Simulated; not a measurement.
# Straining CsHS (I4/m): density functionals against G0W0, part 3 of 5

Does the cheap functional get the change of gap under strain right for CsHS (I4/m)?

A semilocal functional, HSE06 and G0W0, plane waves, PAW. Known limits of the many-body steps: not at the basis limit; no spin-orbit coupling; coarse k mesh.

So far. Step 8 (Hydrostatic +2.0 %: G0W0): The gap on the mesh goes from 3.35 eV to 5.21 eV, a correction of +1.87 eV. Between the two edge states, bare exchange in place of the xc potential would open the gap by 7.50 eV, and correlation takes back 5.64 eV. Step 9 (Hydrostatic +2.0 %: HSE06): The gap stands +1.09 eV against PBE.

## Step 11: Hydrostatic +1.5 %: PBE

Level of this step: DFT, PBE, plane waves, PAW; PAW set soft_1.

Input file input.yaml:

```yaml
crystal:
  lattice:
    - [-4.2172858261, 4.2172858261, 4.6501658427]
    - [4.2172858261, -4.2172858261, 4.6501658427]
    - [4.2172858261, 4.2172858261, -4.6501658427]
  atoms:
    - { symbol: Cs, position: [0.25, 0.75, 0.5] }
    - { symbol: Cs, position: [0.269617811, 0.269617811, 0.0] }
    - { symbol: Cs, position: [0.730382189, 0.730382189, 0.0] }
    - { symbol: Cs, position: [0.75, 0.25, 0.5] }
    - { symbol: H, position: [0.0888802695, 0.2386354995, 0.327515769] }
    - { symbol: H, position: [0.2386354995, 0.9111197305, 0.14975523] }
    - { symbol: H, position: [0.7613645005, 0.0888802695, 0.85024477] }
    - { symbol: H, position: [0.9111197305, 0.7613645005, 0.672484231] }
    - { symbol: S, position: [0.2367764014, 0.7493696901, 0.9861460915] }
    - { symbol: S, position: [0.2506303099, 0.2367764014, 0.4874067113] }
    - { symbol: S, position: [0.7493696901, 0.7632235986, 0.5125932887] }
    - { symbol: S, position: [0.7632235986, 0.2506303099, 0.0138539085] }
kpoints:
  mp_grid: { grid: [4, 4, 4] }
  band_path:
    path:
      - [0.0, 0.0, 0.0]
      - [0.0, 0.0, 0.5]
      - [0.25, 0.25, 0.25]
      - [0.0, 0.5, 0.0]
      - [0.5, 0.5, -0.5]
      - [0.45562182, 0.54437818, -0.45562182]
      - [-0.45562182, 0.45562182, 0.45562182]
      - [-0.41124364, 0.41124364, 0.5]
    npoints: 1
hamiltonian:
  xc: pbe
  pseudopotentials: { kind: paw, paw: { folder: soft_1 } }
scf:
  occupations: { method: fermi_dirac, width: 0.02 }
  n_extra_bands: 8
output:
  eigenvalues: true
  forces: true
  stress: true
```

Launch:

```bash
$ dft run input.yaml --threads 2 --pin off --max-ram 92160MiB --backend cuda --events-out ev --progress --plain --runs-dir out --devices 1 --max-vram 13GiB
```

Numbers of over 12 decimals in the logs are rounded to 6 here.

Output:

```text
[...]
GPUs: using 1 of 1 available (devices: 1).
[...]
GPU FFT provider: cuFFT
GPU libraries: cuBLAS 13.8.2, cuFFT 12.4.0, cuSOLVER 12.3.4
Crystal: 12 atoms, lattice volume = 330.822 Å³
Basis set: ecut = 420 eV, 6479 PW (Γ), exchange–correlation on 108×108×108 points (8 copies of the dense FFT grid, shifted against one another)
[...]
k-point 0: bands = [... 28 lower, 3.0865, 3.0918, 3.1661, 3.2686, 6.6754, 6.7920, 7.0713, 7.3509, ... 4 higher]
  k-point 1: bands = [... 28 lower, 2.9223, 2.9311, 3.1173, 3.1820, 7.2882, 7.3371, 7.4422, 7.7927, ... 4 higher]
  k-point 2: bands = [... 28 lower, 2.7759, 2.7956, 3.0832, 3.0846, 8.0395, 8.0897, 8.3203, 8.3861, ... 4 higher]
  k-point 13: bands = [... 28 lower, 2.7865, 2.7865, 2.9431, 2.9431, 7.8834, 8.1064, 8.1941, 8.3236, ... 4 higher]
[key lines of the parts left out:]
SCF converged after 8 iterations
Free energy (F): -26364.820571 eV
Fermi energy:    4.972592 eV
P = ⅓ Tr σ = -0.0910 GPa (-0.910 kbar)
```

Wall time 11 s (1 × NVIDIA H100 80GB HBM3 (shared by 6 runs) with 2 threads of AMD EPYC 7R13 (Zen 3), shared host); peak memory 0.99 GiB; 6 s of CPU time.

Numbers from this step:

```yaml
pressure: -0.09097 GPa
gap: 3.407 eV
valence_top_at: Γ
conduction_bottom_at: Γ
least_direct_gap: 3.407 eV
```

The gap is direct, at Γ.

## Step 12: Hydrostatic +1.5 %: G0W0

This step: G0W0 on PBE, plane waves, PAW; PAW set soft_1.

input.yaml, the sections that differ from step 11:

```yaml
kpoints:
  mp_grid: { grid: [2, 2, 2] }
scf:
  occupations: { method: fixed }
gw:
  n_empty_bands: 1064
  ecut_chi: 130.0
  qp_bands: [v4, c4]
  qp_kpoints: band_edges
  screening: { model: contour_deformation }
# crystal, hamiltonian: as in step 11
# output: removed
```

Output:

```text
GPUs: using 1 of 1 available (devices: 1).
[...]
GPU FFT provider: cuFFT
GPU libraries: cuBLAS 13.8.2, cuFFT 12.4.0, cuSOLVER 12.3.4
Crystal: 12 atoms, lattice volume = 330.822 Å³
Basis set: ecut = 420 eV, 6479 PW (Γ)
Bands: 44, of which v1, the nominal top of the filled ones, is band 32 counted from 1 (31 counted from 0)
Symmetry: 8 space group operations
[...]
k-points: 4 of 8
[...]
0    36      7.3565    -5.3831    -3.5504    -9.6454  0.8146     8.0750     8.0684  root
[...]
3    33      7.8899    -4.9222    -3.5737    -9.2530  0.8079     8.6550     8.6469  root
     3    34      8.1053    -4.2847    -3.6908    -8.6640  0.8224     8.8007     8.7937  root
     3    35      8.1947    -4.4199    -3.6844    -8.7652  0.8201     8.8621     8.8557  root
     3    36      8.3228    -4.1945    -3.6988    -8.5608  0.8212     8.9969     8.9902  root
[key lines of the parts left out:]
SCF converged after 8 iterations
Free energy (F): -26364.754852 eV
Fermi energy:    3.282512 eV
```

Wall time 22 s (1 × NVIDIA H100 80GB HBM3 (shared by 6 runs) with 2 threads); peak memory 2.4 GiB; 30 s of CPU time.

Numbers from this step:

```
bands summed                                 : 1096
RPA ε∞ on this mesh (eigenvalues)            : 3.173, 3.273, 3.273
plane waves in the screening matrix          : 1081
G0W0 gap on the mesh                         : 5.262 eV
k of the valence top                         : 0, 0, 0
k of the conduction bottom                   : 0, 0, 0
starting gap on the mesh                     : 3.398 eV
least direct G0W0 gap on the computed points : 5.262 eV
```

The gap on the mesh goes from 3.40 eV to 5.26 eV, a correction of +1.86 eV. Between the two edge states, bare exchange in place of the xc potential would open the gap by 7.54 eV, and correlation takes back 5.67 eV.

## Step 13: Hydrostatic +1.5 %: HSE06

This step: DFT, HSE06, plane waves, PAW; PAW set soft_1.

input.yaml, as its differences from that of step 12:

```diff
@@ -20,4 +20,15 @@
   mp_grid: { grid: [2, 2, 2] }
+  band_path:
+    path:
+      - [0.0, 0.0, 0.0]
+      - [0.0, 0.0, 0.5]
+      - [0.25, 0.25, 0.25]
+      - [0.0, 0.5, 0.0]
+      - [0.5, 0.5, -0.5]
+      - [0.45562182, 0.54437818, -0.45562182]
+      - [-0.45562182, 0.45562182, 0.45562182]
+      - [-0.41124364, 0.41124364, 0.5]
+    npoints: 1
 hamiltonian:
-  xc: pbe
+  xc: hse06
   pseudopotentials: { kind: paw, paw: { folder: soft_1 } }
@@ -25,7 +36,4 @@
   occupations: { method: fixed }
-gw:
-  n_empty_bands: 1064
-  ecut_chi: 130.0
-  qp_bands: [v4, c4]
-  qp_kpoints: band_edges
-  screening: { model: contour_deformation }
+  n_extra_bands: 8
+output:
+  eigenvalues: true
```

Output:

```text
[...]
GPUs: using 1 of 1 available (devices: 1).
[...]
GPU FFT provider: cuFFT
GPU libraries: cuBLAS 13.8.2, cuFFT 12.4.0, cuSOLVER 12.3.4
Crystal: 12 atoms, lattice volume = 330.822 Å³
Basis set: ecut = 420 eV, 6479 PW (Γ)
Bands: 40, of which v1, the nominal top of the filled ones, is band 32 counted from 1 (31 counted from 0)
Symmetry: 8 space group operations
[...]
k-points: 4 of 8
[...]
E sigma→0 (E₀):  -26387.205108 eV
Fermi energy:    2.535922 eV
[...]
--- Band table (eV) ---
  k-point 0: bands = [... 28 lower, 2.3577, 2.3618, 2.4263, 2.5359, 7.0422, 7.1384, 7.3716, 7.7594, ... 4 higher]
  k-point 1: bands = [... 28 lower, 2.0399, 2.0584, 2.3444, 2.3460, 8.4107, 8.4826, 8.6881, 8.7406, ... 4 higher]
  k-point 2: bands = [... 28 lower, 2.1901, 2.2131, 2.2274, 2.2566, 8.0197, 8.0367, 8.3153, 8.3695, ... 4 higher]
  k-point 3: bands = [... 28 lower, 2.0469, 2.0479, 2.2018, 2.2018, 8.3192, 8.4910, 8.5825, 8.7111, ... 4 higher]
[key lines of the parts left out:]
Free energy (F): -26387.205108 eV
```

The job ended after 29 s (1 × NVIDIA H100 80GB HBM3 (shared by 6 runs) with 2 threads; peak memory 1.1 GiB; 38 s of CPU time).

Numbers from this step:

- gap: 4.506 eV
- valence top at: Γ
- conduction bottom at: Γ
- least direct gap: 4.506 eV

The gap stands +1.10 eV against PBE.

## Step 14: Uniaxial along z +2.0 %: relaxing the ions

This step: DFT, PBE, plane waves, PAW; PAW set soft_1.

The cell differs from the one that the last finished run ended in (a 7.563 → 7.508 Å, b 7.563 → 7.508 Å, c 7.563 → 7.508 Å, α 112.2 → 112.8°, β 112.2 → 112.8°, γ 104.1 → 103.0°).

Input file input.yaml:

```yaml
crystal:
  lattice:
    - [-4.154961405, 4.154961405, 4.6730730636]
    - [4.154961405, -4.154961405, 4.6730730636]
    - [4.154961405, 4.154961405, -4.6730730636]
  atoms:
    - { symbol: Cs, position: [0.25, 0.75, 0.5] }
    - { symbol: Cs, position: [0.2702754594, 0.2702754594, 0.0] }
    - { symbol: Cs, position: [0.7297245406, 0.7297245406, 0.0] }
    - { symbol: Cs, position: [0.75, 0.25, 0.5] }
    - { symbol: H, position: [0.08453739, 0.2386240677, 0.3231614578] }
    - { symbol: H, position: [0.2386240677, 0.91546261, 0.1540866777] }
    - { symbol: H, position: [0.7613759323, 0.08453739, 0.8459133223] }
    - { symbol: H, position: [0.91546261, 0.7613759323, 0.6768385422] }
    - { symbol: S, position: [0.23749377, 0.7510978029, 0.9885915729] }
    - { symbol: S, position: [0.2489021971, 0.23749377, 0.4863959671] }
    - { symbol: S, position: [0.7510978029, 0.76250623, 0.5136040329] }
    - { symbol: S, position: [0.76250623, 0.2489021971, 0.0114084271] }
kpoints:
  mp_grid: { grid: [4, 4, 4] }
hamiltonian:
  xc: pbe
  pseudopotentials: { kind: paw, paw: { folder: soft_1 } }
scf:
  occupations: { method: fermi_dirac, width: 0.02 }
relax:
  f_tol: 0.01
output:
  write_density: true
  write_potential: true
  elf: true
  volumetric_format: npy
```

Output:

```text
GPUs: using 1 of 1 available (devices: 1).
[...]
GPU FFT provider: cuFFT
GPU libraries: cuBLAS 13.8.2, cuFFT 12.4.0, cuSOLVER 12.3.4
Crystal: 12 atoms, lattice volume = 322.698 Å³
Basis set: ecut = 420 eV, 6347 PW (Γ), exchange–correlation on 108×108×108 points (8 copies of the dense FFT grid, shifted against one another)
Bands: 44, of which v1, the nominal top of the filled ones, is band 32 counted from 1 (31 counted from 0)
[...]
- { symbol: Cs, position: [0.750000, 0.250000, 0.500000] }
    - { symbol: H, position: [0.085409, 0.238885, 0.324295] }
    - { symbol: H, position: [0.238885, 0.914591, 0.153476] }
    - { symbol: H, position: [0.761115, 0.085409, 0.846524] }
    - { symbol: H, position: [0.914591, 0.761115, 0.675705] }
    - { symbol: S, position: [0.237940, 0.750210, 0.988150] }
    - { symbol: S, position: [0.249790, 0.237940, 0.487730] }
    - { symbol: S, position: [0.750210, 0.762060, 0.512270] }
    - { symbol: S, position: [0.762060, 0.249790, 0.011850] }
[key lines of the parts left out:]
SCF converged after 5 iterations
Free energy (F): -26364.814397 eV
Fermi energy:    5.195629 eV
```

It took 11 s on 1 × NVIDIA H100 80GB HBM3 (shared by 6 runs) with 2 threads; peak memory 1.1 GiB; 12 s of CPU time.

Step by step:

| step | energy less that of the first step (eV) | largest force component (eV/Å) |
| --- | --- | --- |
| 1 | 0.0000 | 0.0135 |
| 2 | -0.0002 | 0.0066 |

The run keeps the 8 symmetry operations that it works with, so distortions that break them were not tested.

## Step 15: Uniaxial along z +2.0 %: PBE

Input file input.yaml:

```yaml
crystal:
  lattice:
    - [-4.154961405, 4.154961405, 4.6730730636]
    - [4.154961405, -4.154961405, 4.6730730636]
    - [4.154961405, 4.154961405, -4.6730730636]
  atoms:
    - { symbol: Cs, position: [0.25, 0.75, 0.5] }
    - { symbol: Cs, position: [0.2698770169, 0.2698770169, 0.0] }
    - { symbol: Cs, position: [0.7301229831, 0.7301229831, 0.0] }
    - { symbol: Cs, position: [0.75, 0.25, 0.5] }
    - { symbol: H, position: [0.0854092466, 0.2388853167, 0.3242945634] }
    - { symbol: H, position: [0.2388853167, 0.9145907534, 0.1534760701] }
    - { symbol: H, position: [0.7611146833, 0.0854092466, 0.8465239299] }
    - { symbol: H, position: [0.9145907534, 0.7611146833, 0.6757054366] }
    - { symbol: S, position: [0.2379397084, 0.7502101213, 0.9881498297] }
    - { symbol: S, position: [0.2497898787, 0.2379397084, 0.4877295871] }
    - { symbol: S, position: [0.7502101213, 0.7620602916, 0.5122704129] }
    - { symbol: S, position: [0.7620602916, 0.2497898787, 0.0118501703] }
kpoints:
  mp_grid: { grid: [4, 4, 4] }
  band_path:
    path:
      - [0.0, 0.0, 0.0]
      - [0.0, 0.0, 0.5]
      - [0.25, 0.25, 0.25]
      - [0.0, 0.5, 0.0]
      - [0.5, 0.5, -0.5]
      - [0.45562182, 0.54437818, -0.45562182]
      - [-0.45562182, 0.45562182, 0.45562182]
      - [-0.41124364, 0.41124364, 0.5]
    npoints: 1
hamiltonian:
  xc: pbe
  pseudopotentials: { kind: paw, paw: { folder: soft_1 } }
scf:
  occupations: { method: fermi_dirac, width: 0.02 }
  n_extra_bands: 8
output:
  eigenvalues: true
  forces: true
  stress: true
  write_density: true
  write_potential: true
  elf: true
  volumetric_format: npy
```

Output:

```text
[...]
GPUs: using 1 of 1 available (devices: 1).
[...]
GPU FFT provider: cuFFT
GPU libraries: cuBLAS 13.8.2, cuFFT 12.4.0, cuSOLVER 12.3.4
Crystal: 12 atoms, lattice volume = 322.698 Å³
Basis set: ecut = 420 eV, 6347 PW (Γ), exchange–correlation on 108×108×108 points (8 copies of the dense FFT grid, shifted against one another)
[...]
k-point 0: bands = [... 28 lower, 3.2957, 3.3000, 3.3277, 3.4286, 6.9728, 6.9788, 7.2075, 7.5895, ... 4 higher]
  k-point 1: bands = [... 28 lower, 3.1133, 3.1242, 3.2711, 3.3335, 7.5162, 7.5649, 7.6883, 8.0016, ... 4 higher]
  k-point 2: bands = [... 28 lower, 2.9524, 2.9821, 3.2279, 3.2293, 8.3035, 8.3766, 8.5755, 8.6060, ... 4 higher]
  k-point 13: bands = [... 28 lower, 2.9855, 2.9894, 3.0693, 3.0693, 8.0589, 8.2688, 8.4072, 8.5351, ... 4 higher]
[key lines of the parts left out:]
SCF converged after 8 iterations
Free energy (F): -26364.814397 eV
Fermi energy:    5.195677 eV
P = ⅓ Tr σ = 0.1936 GPa (1.936 kbar)
```

It took 8.6 s on 1 × NVIDIA H100 80GB HBM3 (shared by 6 runs) with 2 threads; peak memory 1.1 GiB; 12 s of CPU time.

This step gave:

| Item | Value |
| --- | --- |
| pressure | 0.1936 GPa |
| gap | 3.544 eV |
| valence top at | Γ |
| conduction bottom at | Γ |
| least direct gap | 3.544 eV |

The gap is direct, at Γ.

## Step 16: Uniaxial along z +2.0 %: G0W0

This step: G0W0 on PBE, plane waves, PAW; PAW set soft_1.

input.yaml, the sections that differ from step 15:

```yaml
kpoints:
  mp_grid: { grid: [2, 2, 2] }
scf:
  occupations: { method: fixed }
gw:
  n_empty_bands: 1064
  ecut_chi: 130.0
  qp_bands: [v4, c4]
  qp_kpoints: band_edges
  screening: { model: contour_deformation }
# crystal, hamiltonian: as in step 15
# output: removed
```

Output:

```text
GPUs: using 1 of 1 available (devices: 1).
[...]
GPU FFT provider: cuFFT
GPU libraries: cuBLAS 13.8.2, cuFFT 12.4.0, cuSOLVER 12.3.4
Crystal: 12 atoms, lattice volume = 322.698 Å³
Basis set: ecut = 420 eV, 6347 PW (Γ)
Bands: 44, of which v1, the nominal top of the filled ones, is band 32 counted from 1 (31 counted from 0)
Symmetry: 8 space group operations
[...]
k-points: 4 of 8
[...]
0    36      7.5958    -5.5042    -3.5931    -9.7988  0.8140     8.3036     8.2973  root
[...]
3    33      8.0661    -5.0326    -3.6096    -9.3919  0.8076     8.8235     8.8157  root
     3    34      8.2675    -4.3819    -3.7318    -8.7930  0.8223     8.9534     8.9468  root
     3    35      8.4076    -4.4720    -3.7296    -8.8521  0.8202     9.0642     9.0581  root
     3    36      8.5344    -4.2896    -3.7448    -8.6926  0.8206     9.1990     9.1926  root
[key lines of the parts left out:]
SCF converged after 8 iterations
Free energy (F): -26364.740801 eV
Fermi energy:    3.443712 eV
```

Elapsed: 33 s, on 1 × NVIDIA H100 80GB HBM3 (shared by 6 runs) with 2 threads; peak memory 2.5 GiB.

This step gave:

- bands summed: 1096
- RPA ε∞ on this mesh (eigenvalues): 3.249, 3.361, 3.361
- plane waves in the screening matrix: 1049
- G0W0 gap on the mesh: 5.379 eV
- k of the valence top: 0, 0, 0
- k of the conduction bottom: 0, 0, 0
- starting gap on the mesh: 3.535 eV
- least direct G0W0 gap on the computed points: 5.379 eV

The gap on the mesh goes from 3.54 eV to 5.38 eV, a correction of +1.84 eV. Between the two edge states, bare exchange in place of the xc potential would open the gap by 7.58 eV, and correlation takes back 5.74 eV.

## Step 17: Uniaxial along z +2.0 %: HSE06

This step: DFT, HSE06, plane waves, PAW; PAW set soft_1.

input.yaml, as its differences from that of step 16:

```diff
@@ -20,4 +20,15 @@
   mp_grid: { grid: [2, 2, 2] }
+  band_path:
+    path:
+      - [0.0, 0.0, 0.0]
+      - [0.0, 0.0, 0.5]
+      - [0.25, 0.25, 0.25]
+      - [0.0, 0.5, 0.0]
+      - [0.5, 0.5, -0.5]
+      - [0.45562182, 0.54437818, -0.45562182]
+      - [-0.45562182, 0.45562182, 0.45562182]
+      - [-0.41124364, 0.41124364, 0.5]
+    npoints: 1
 hamiltonian:
-  xc: pbe
+  xc: hse06
   pseudopotentials: { kind: paw, paw: { folder: soft_1 } }
@@ -25,7 +36,4 @@
   occupations: { method: fixed }
-gw:
-  n_empty_bands: 1064
-  ecut_chi: 130.0
-  qp_bands: [v4, c4]
-  qp_kpoints: band_edges
-  screening: { model: contour_deformation }
+  n_extra_bands: 8
+output:
+  eigenvalues: true
```

Output:

```text
[...]
GPUs: using 1 of 1 available (devices: 1).
[...]
GPU FFT provider: cuFFT
GPU libraries: cuBLAS 13.8.2, cuFFT 12.4.0, cuSOLVER 12.3.4
Crystal: 12 atoms, lattice volume = 322.698 Å³
Basis set: ecut = 420 eV, 6347 PW (Γ)
Bands: 40, of which v1, the nominal top of the filled ones, is band 32 counted from 1 (31 counted from 0)
Symmetry: 8 space group operations
[...]
k-points: 4 of 8
[...]
E sigma→0 (E₀):  -26387.198925 eV
Fermi energy:    2.695121 eV
[...]
--- Band table (eV) ---
  k-point 0: bands = [... 28 lower, 2.5673, 2.5741, 2.5872, 2.6951, 7.3279, 7.3460, 7.5094, 8.0032, ... 4 higher]
  k-point 1: bands = [... 28 lower, 2.2158, 2.2454, 2.4875, 2.4890, 8.6665, 8.7706, 8.9572, 8.9654, ... 4 higher]
  k-point 2: bands = [... 28 lower, 2.3966, 2.4094, 2.4270, 2.4383, 8.2290, 8.2506, 8.5494, 8.6165, ... 4 higher]
  k-point 3: bands = [... 28 lower, 2.2522, 2.2594, 2.3255, 2.3255, 8.4991, 8.6562, 8.7988, 8.9281, ... 4 higher]
[key lines of the parts left out:]
Free energy (F): -26387.198925 eV
```

The job ended after 26 s (1 × NVIDIA H100 80GB HBM3 (shared by 6 runs) with 2 threads; peak memory 1.1 GiB).

This step gave:

* gap: 4.633 eV
* valence top at: Γ
* conduction bottom at: Γ
* least direct gap: 4.633 eV

The gap stands +1.09 eV against PBE.

(Continued in part 4 of 5.)

[Paths, hosts, dates, memory and timing lines, banners, echoed tables and standing remarks are left out of the program output.]

[Logs are printed without paths, hosts, clocks, repeated set-up lines and the standing remarks that a program may print on its own settings, such as how far it seeks lower states.]

[Runs of the session that timed out or met a known fault of the program may be left out.]

[Cells called generated may have been cut or substituted from an entry of the Crystallography Open Database or the Materials Project.]

[Hosts, paths, dates, database ids (printed as entryN), source tags and the programs' standing remarks are cut or masked in the printed files.]
